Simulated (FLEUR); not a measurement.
# Collinear magnetic orders of ErAs with FLEUR, part 2 of 3

A self-consistent run ends on one state, which hangs on the start. Several orders of ErAs are started in FLEUR and their energies compared.

FLEUR MaX-R8.1; PBE with U = 6 eV on Er f; all-electron FLAPW, Dirac cores, scalar-relativistic bands.

So far, largest spin moment in the muffin-tin sphere (μB): step 2 (order 1, typed as ferro +) 2.97.

The database entry behind the starting cell differs from later determinations by our own check (about 0.2 % short), so it need not match the best structure at ambient conditions.

## 3. Order 2, typed as antiferro q=(0,1/2,1/2) +-

Another pattern of signs weighs the neighbour shells otherwise.

The cell is doubled to 4 atoms to hold this order. The mesh is halved along the doubled vector, so that both cells sample the same points. The k list default-1 (kpts.xml, not shown) is a Γ-centred 8×4×8 mesh.

Input file inp.xml:

```
<?xml version="1.0" encoding="UTF-8" standalone="no"?>
<fleurInput fleurInputVersion="0.39">
   <comment>
      ErAs
   </comment>
   <calculationSetup>
      <cutoffs Kmax="3.6" Gmax="10.8" GmaxXC="10.8" numbands="0"/>
      <scfLoop itmax="130" minDistance="0.0001" maxIterBroyd="15" imix="Anderson" alpha="0.05" precondParam="0.0" spinf="2.0" sdNocoIR="T"/>
      <coreElectrons ctail="T" frcor="F" kcrel="0" coretail_lmax="0"/>
      <xcFunctional name="pbe" relativisticCorrections="F"/>
      <magnetism jspins="2"/>
      <soc l_soc="F" theta="0.0" phi="0.0" spav="F"/>
      <expertModes spex="0" secvar="F"/>
      <geometryOptimization l_f="F" forcealpha="1.0" forcemix="BFGS" epsdisp="0.00001" epsforce="0.00001"/>
      <ldaU l_linMix="F" mixParam="0.05" spinf="1.0"/>
   </calculationSetup>
   <cell>
      <bzIntegration valenceElectrons="74.0" mode="hist" fermiSmearingEnergy="0.00293995">
         <kPointListSelection listName="default-1"/>
         <xi:include xmlns:xi="http://www.w3.org/2001/XInclude" href="kpts.xml"> </xi:include>
      </bzIntegration>
      <xi:include xmlns:xi="http://www.w3.org/2001/XInclude" href="sym.xml"> </xi:include>
      <bulkLattice scale="1.0">
         <bravaisMatrix>
            <row-1>    0.0000000000000000     5.4159550731035999     5.4159550731035999</row-1>
            <row-2>   10.8319101462071998     0.0000000000000000    10.8319101462071998</row-2>
            <row-3>   10.8319101462071998     5.4159550731035999     5.4159550731035999</row-3>
         </bravaisMatrix>
      </bulkLattice>
   </cell>
   <atomSpecies>
      <species name="Erbium (Er3.001" element="Er" atomicNumber="68">
         <mtSphere radius="2.64" gridPoints="873" logIncrement="0.015"/>
         <atomicCutoffs lmax="10" lnonsphr="8"/>
         <electronConfig flipSpins="F">
            <coreConfig>(1s1/2) (2s1/2) (2p1/2) (2p3/2) (3s1/2) (3p1/2) (3p3/2) (4s1/2) (3d3/2) (3d5/2) (4p1/2) (4p3/2) (4d3/2) (4d5/2)</coreConfig>
            <valenceConfig>(5s1/2) (5p1/2) (5p3/2) (6s1/2) (4f5/2) (4f7/2)</valenceConfig>
            <stateOccupation state="(4f5/2)" spinUp="3.0" spinDown="2.1428571428571"/>
            <stateOccupation state="(4f7/2)" spinUp="4.0" spinDown="2.8571428571429"/>
         </electronConfig>
         <energyParameters s="6" p="6" d="5" f="4"/>
         <ldaU l="3" U="6.0" J="0.0" l_amf="F"/>
         <lo type="SCLO" l="0" n="5" eDeriv="0"/>
         <lo type="SCLO" l="1" n="5" eDeriv="0"/>
      </species>
      <species name="Erbium (Er-3.001" element="Er" atomicNumber="68">
         <mtSphere radius="2.64" gridPoints="873" logIncrement="0.015"/>
         <atomicCutoffs lmax="10" lnonsphr="8"/>
         <electronConfig flipSpins="F">
            <coreConfig>(1s1/2) (2s1/2) (2p1/2) (2p3/2) (3s1/2) (3p1/2) (3p3/2) (4s1/2) (3d3/2) (3d5/2) (4p1/2) (4p3/2) (4d3/2) (4d5/2)</coreConfig>
            <valenceConfig>(5s1/2) (5p1/2) (5p3/2) (6s1/2) (4f5/2) (4f7/2)</valenceConfig>
            <stateOccupation state="(4f5/2)" spinUp="2.1428571428571" spinDown="3.0"/>
            <stateOccupation state="(4f7/2)" spinUp="2.8571428571429" spinDown="4.0"/>
         </electronConfig>
         <energyParameters s="6" p="6" d="5" f="4"/>
         <ldaU l="3" U="6.0" J="0.0" l_amf="F"/>
         <lo type="SCLO" l="0" n="5" eDeriv="0"/>
         <lo type="SCLO" l="1" n="5" eDeriv="0"/>
      </species>
      <species name="Arsenic (As)" element="As" atomicNumber="33">
         <mtSphere radius="2.64" gridPoints="873" logIncrement="0.014"/>
         <atomicCutoffs lmax="10" lnonsphr="8"/>
         <electronConfig flipSpins="F">
            <coreConfig>(1s1/2) (2s1/2) (2p1/2) (2p3/2) (3s1/2) (3p1/2) (3p3/2)</coreConfig>
            <valenceConfig>(4s1/2) (3d3/2) (3d5/2) (4p1/2) (4p3/2)</valenceConfig>
            <stateOccupation state="(4p1/2)" spinUp="0.500000" spinDown="0.500000"/>
            <stateOccupation state="(4p3/2)" spinUp="1.000000" spinDown="1.000000"/>
         </electronConfig>
         <energyParameters s="4" p="4" d="3" f="4"/>
      </species>
   </atomSpecies>
   <atomGroups>
      <atomGroup species="Erbium (Er3.001">
         <relPos label="                   1">.0000000000 .0000000000 .0000000000</relPos>
         <force calculate="T" relaxXYZ="TTT"/>
      </atomGroup>
      <atomGroup species="Erbium (Er-3.001">
         <relPos label="                   2">.0000000000 1.000/2.000 .0000000000</relPos>
         <force calculate="T" relaxXYZ="TTT"/>
      </atomGroup>
      <atomGroup species="Arsenic (As)">
         <relPos label="                   3">1.000/2.000 .0000000000 1.000/2.000</relPos>
         <force calculate="T" relaxXYZ="TTT"/>
      </atomGroup>
      <atomGroup species="Arsenic (As)">
         <relPos label="                   4">1.000/2.000 1.000/2.000 1.000/2.000</relPos>
         <force calculate="T" relaxXYZ="TTT"/>
      </atomGroup>
   </atomGroups>
   <output dos="F" band="F" slice="F">
      <bandDOS minEnergy="-.5*Htr" maxEnergy="0.5*Htr" sigma="0.015" storeEVData="T"/>
      <plotting iplot="0" polar="F">
         <plot TwoD="T" vec1="  1.0  0.0  0.0" vec2="  0.0  1.0  0.0" vec3="  0.0  0.0  1.0" zero="  0.0  0.0  0.0" file="plot"/>
      </plotting>
      <moessbauerParams electricFieldGradient="F" isomerShift="F" coreHyperfine="F" valenceHyperfine="F"/>
   </output>
</fleurInput>
```

Input file crystal.txt:

```
ErAs
&input film=F cartesian=F /
0.00000000000  2.86600000000  2.86600000000
5.73200000000  0.00000000000  5.73200000000
5.73200000000  2.86600000000  2.86600000000
1.8897261246
1.0 1.0 1.0

4
68 0.00000000000  0.00000000000  0.00000000000 : 3.001
68 0.00000000000  0.50000000000  0.00000000000 : -3.001
33 0.50000000000  0.00000000000  0.50000000000
33 0.50000000000  0.50000000000  0.50000000000

&kpt div1=8 div2=4 div3=8 gamma=T /
```

On the command line:

```sh
OMP_NUM_THREADS=1 inpgen -f crystal.txt > inpgen.log  # inp.xml is then edited as shown
OMP_NUM_THREADS=1 mpirun -n 4 fleur_MPI > fleur.log
```

Output:

```text
[banner, memory and clock lines left out]
Welcome to FLEUR        (www.flapw.de)
      MaX-Release 8.1          (www.max-centre.eu)

 ========== k-point set info ==========
 Selected k-point list: default-1
 k-point list type: mesh
 0 x 0 x 0
 Number of k points: 80

 ------------Calculation Setup---------------------------
 Number of PE/node        :            4
 Number of OMP-threads    :            1
 k-points in parallel     :            4
 pe's per k-point         :            1
 No of k-point loops      :           20
 Eigenvalue solver        :       lapack
 Number of basis functions:          540
 Approximate size of matrices (H+S) per k-point:         0.004 GB
 Iteration:     1   Distance:      50.98961350 me/bohr^3
 Iteration:     2   Distance:      47.19852671 me/bohr^3
 Iteration:     3   Distance:      38.62025422 me/bohr^3
 Iteration:     4   Distance:     109.37605409 me/bohr^3
 Invalid elements in DFT+U matrix after mixing:
 Reset of history
 Iteration:     5   Distance:      99.66129884 me/bohr^3
 Iteration:     6   Distance:     104.72741211 me/bohr^3
 Iteration:     7   Distance:      22.95976990 me/bohr^3
 Iteration:     8   Distance:      21.95952087 me/bohr^3
 Iteration:     9   Distance:       3.27088161 me/bohr^3
 Iteration:    10   Distance:       1.18954536 me/bohr^3
[... 11 iterations left out ...]
 Iteration:    22   Distance:       0.00095928 me/bohr^3
 Iteration:    23   Distance:       0.00029988 me/bohr^3
 Iteration:    24   Distance:       0.00025074 me/bohr^3
 Iteration:    25   Distance:       0.00024922 me/bohr^3
 Iteration:    26   Distance:       0.00024993 me/bohr^3
 Iteration:    27   Distance:       0.00027043 me/bohr^3
 Iteration:    28   Distance:       0.00023178 me/bohr^3
 Iteration:    29   Distance:       0.00028053 me/bohr^3
 Iteration:    30   Distance:       0.00016803 me/bohr^3
 Iteration:    31   Distance:       0.00006809 me/bohr^3

 ********************************************************************
 Run finished successfully
 Stop message:
   all done
 ********************************************************************

--- out.xml (last complete iteration) ---
<iteration numberForCurrentRun="   31" overallNumber="   31">
         [... left out ...]
         <bandgap value="0.0686442521" units="eV"/>
         <sumValenceSingleParticleEnergies value="-29.4545014900" units="Htr"/>
         <FermiEnergy value="0.2998092413" units="Htr"/>
         <valenceDensity>
            <mtCharges spin="1">
               <mtCharge atomType="1" total="11.4143033" s="1.0757220" p="2.9952310" d="0.3617180" f="6.9790802"/>
               <mtCharge atomType="2" total="8.4623313" s="1.0723941" p="2.9860252" d="0.3305266" f="4.0708957"/>
               <mtCharge atomType="3" total="7.1947220" s="0.7890082" p="1.3917665" d="5.0060090" f="0.0055242"/>
               <mtCharge atomType="4" total="7.1947369" s="0.7884181" p="1.3916355" d="5.0064595" f="0.0057164"/>
            </mtCharges>
            <mtCharges spin="2">
               <mtCharge atomType="1" total="8.4623314" s="1.0723941" p="2.9860252" d="0.3305266" f="4.0708958"/>
               <mtCharge atomType="2" total="11.4143033" s="1.0757220" p="2.9952310" d="0.3617180" f="6.9790802"/>
               <mtCharge atomType="3" total="7.1947369" s="0.7884181" p="1.3916355" d="5.0064595" f="0.0057164"/>
               <mtCharge atomType="4" total="7.1947220" s="0.7890082" p="1.3917665" d="5.0060090" f="0.0055242"/>
            </mtCharges>
            <spinDependentCharge spin="1" total="37.0000000" interstitial="2.7339065" mtSpheres="34.2660935"/>
            <spinDependentCharge spin="2" total="37.0000000" interstitial="2.7339065" mtSpheres="34.2660935"/>
            <totalCharge value="74.0000000000"/>
         </valenceDensity>
         [... left out ...]
         <magneticMomentsInMTSpheres units="muBohr">
            <globalMagMoment atomType="1" vec="0.00000   0.00000   2.95197"/>
            <localMagMoment atomType="1" vec="0.00000   0.00000   2.95197"/>
            <globalMagMoment atomType="2" vec="0.00000   0.00000  -2.95197"/>
            <localMagMoment atomType="2" vec="0.00000   0.00000  -2.95197"/>
            <globalMagMoment atomType="3" vec="0.00000   0.00000  -0.00001"/>
            <localMagMoment atomType="3" vec="0.00000   0.00000  -0.00001"/>
            <globalMagMoment atomType="4" vec="0.00000   0.00000   0.00001"/>
            <localMagMoment atomType="4" vec="0.00000   0.00000   0.00001"/>
         </magneticMomentsInMTSpheres>
         [... left out ...]
         <totalEnergy value="   -30721.8178417246" units="Htr">
            <sumOfEigenvalues value="   -18671.4401195281">
               <coreElectrons value="-18641.9856180381"/>
               <valenceElectrons value="-29.4545014900"/>
            </sumOfEigenvalues>
            <densityCoulombPotentialIntegral value="-51266.7154933456"/>
            <densityEffectivePotentialIntegral value="-52215.4548395649"/>
            <chargeDenXCDenIntegral value="-726.3794961435"/>
            <FockExchangeEnergyValence value="0.0000000000"/>
            <FockExchangeEnergyCore value="0.0000000000"/>
         [... left out ...]
            <dftUCorrection value="-2.4069478955"/>
            <tkbTimesEntropy value="0.0001986432"/>
            <freeEnergy value="-30721.8180403678"/>
            <extrapolationTo0K value="-30721.8179410462"/>
         </totalEnergy>
         [... left out ...]
         <ldaUDensityMatrixConvergence>
            <distance spin="1" distance="0.000003"/>
            <distance spin="2" distance="0.000003"/>
         </ldaUDensityMatrixConvergence>
         <densityConvergence units="me/bohr^3">
            <chargeDensity spin="1" distance="0.0000401870"/>
            <chargeDensity spin="2" distance="0.0000401745"/>
            <overallChargeDensity distance="0.0000680892"/>
            <spinDensity distance="0.0000426828"/>
         </densityConvergence>
      </iteration>
```

Wall time 3.8 min (4 MPI ranks of Intel Xeon Platinum 8488C (Sapphire Rapids), shared host); peak memory 0.55 GiB; 15 min of CPU time.

Spin moment in the muffin-tin sphere by atom:

```
atom  spin moment in the muffin-tin sphere (μB)
 Er1                                       2.95
 Er2                                      -2.95
 As3                                       0.00
 As4                                       0.00
```

This step gave:

| Item | Value |
| --- | --- |
| free energy | -835983.2569 eV |
| program's band gap on this mesh (in a metal only a level spacing) | 0.06864 eV |
| magnetization | 0 μB |
| final state | antiferromagnetic |

It lies 1.68 meV a seeded atom under the first start, and its largest moment is 2.95 μB against 2.97 μB.

## 4. Run 3 (antiferro q=(0,0,1/2) +-)

An opposed order shows whether neighbours prefer unlike signs.

The cell is doubled to 4 atoms to hold this order. The mesh is halved along the doubled vector, so that both cells sample the same points. The k list default-1 (kpts.xml, not shown) is a Γ-centred 8×8×4 mesh.

Changes to inp.xml since step 3:

```diff
@@ -25,4 +25,4 @@
             <row-1>    0.0000000000000000     5.4159550731035999     5.4159550731035999</row-1>
-            <row-2>   10.8319101462071998     0.0000000000000000    10.8319101462071998</row-2>
-            <row-3>   10.8319101462071998     5.4159550731035999     5.4159550731035999</row-3>
+            <row-2>    5.4159550731035999     0.0000000000000000     5.4159550731035999</row-2>
+            <row-3>   10.8319101462071998    10.8319101462071998     0.0000000000000000</row-3>
          </bravaisMatrix>
@@ -77,3 +77,3 @@
       <atomGroup species="Erbium (Er-3.001">
-         <relPos label="                   2">.0000000000 1.000/2.000 .0000000000</relPos>
+         <relPos label="                   2">.0000000000 .0000000000 1.000/2.000</relPos>
          <force calculate="T" relaxXYZ="TTT"/>
@@ -81,7 +81,4 @@
       <atomGroup species="Arsenic (As)">
-         <relPos label="                   3">1.000/2.000 .0000000000 1.000/2.000</relPos>
-         <force calculate="T" relaxXYZ="TTT"/>
-      </atomGroup>
-      <atomGroup species="Arsenic (As)">
-         <relPos label="                   4">1.000/2.000 1.000/2.000 1.000/2.000</relPos>
+         <relPos label="                   3">1.000/2.000 1.000/2.000 1.000/4.000</relPos>
+         <relPos label="                   4">1.000/2.000 1.000/2.000 -1.000/4.000</relPos>
          <force calculate="T" relaxXYZ="TTT"/>
```

Input file crystal.txt:

```
ErAs
&input film=F cartesian=F /
0.00000000000  2.86600000000  2.86600000000
2.86600000000  0.00000000000  2.86600000000
5.73200000000  5.73200000000  0.00000000000
1.8897261246
1.0 1.0 1.0

4
68 0.00000000000  0.00000000000  0.00000000000 : 3.001
68 0.00000000000  0.00000000000  0.50000000000 : -3.001
33 0.50000000000  0.50000000000  0.25000000000
33 0.50000000000  0.50000000000  0.75000000000

&kpt div1=8 div2=8 div3=4 gamma=T /
```

Output:

```text
[banner, memory and clock lines left out]
Welcome to FLEUR        (www.flapw.de)
      MaX-Release 8.1          (www.max-centre.eu)

 ========== k-point set info ==========
 Selected k-point list: default-1
 k-point list type: mesh
 0 x 0 x 0
 Number of k points: 80

 [... set-up left out ...]
 Iteration:     1   Distance:      50.99131527 me/bohr^3
 Iteration:     2   Distance:      47.20376218 me/bohr^3
 Iteration:     3   Distance:      38.62269225 me/bohr^3
 Iteration:     4   Distance:     109.35432812 me/bohr^3
 Invalid elements in DFT+U matrix after mixing:
[...]
[... left out ...]
            <freeEnergy value="-30721.8180761526"/>
            <extrapolationTo0K value="-30721.8179846028"/>
         </totalEnergy>
         [... left out ...]
         <ldaUDensityMatrixConvergence>
            <distance spin="1" distance="0.000008"/>
            <distance spin="2" distance="0.000008"/>
         </ldaUDensityMatrixConvergence>
         <densityConvergence units="me/bohr^3">
            <chargeDensity spin="1" distance="0.0000483906"/>
            <chargeDensity spin="2" distance="0.0000487805"/>
            <overallChargeDensity distance="0.0000778661"/>
            <spinDensity distance="0.0000581313"/>
         </densityConvergence>
      </iteration>
```

Wall time 4.9 min (4 MPI ranks); peak memory 0.55 GiB.

Spin moment in the muffin-tin sphere by atom:

```
atom  spin moment in the muffin-tin sphere (μB)
 Er1                                       2.96
 Er2                                      -2.96
 As3                                       0.00
 As4                                       0.00
```

Numbers from this step:

```yaml
free_energy: -835983.2578 eV
program_s_band_gap_on_this_mesh_in_a_metal_only_a_level_spacing: 0.1141 eV
magnetization: 0 μB
final_state: antiferromagnetic
```

It lies 2.17 meV a seeded atom under the first start, and its largest moment is 2.96 μB against 2.97 μB.

[end of part 2 of 3]

[Logs and program files are shortened in this print: banners, set-up blocks, solver, clock and traceback lines can be left out without a mark of their own.]

[Logs are printed without paths, hosts, clocks, repeated set-up lines and the standing remarks that a program may print on its own settings, such as how far it seeks lower states.]

[Hosts, paths, dates, database ids (printed as entryN), source tags and the programs' standing remarks are cut or masked in the printed files.]

[Where a cell is said to come from a database of computed structures, the database is the Materials Project.]
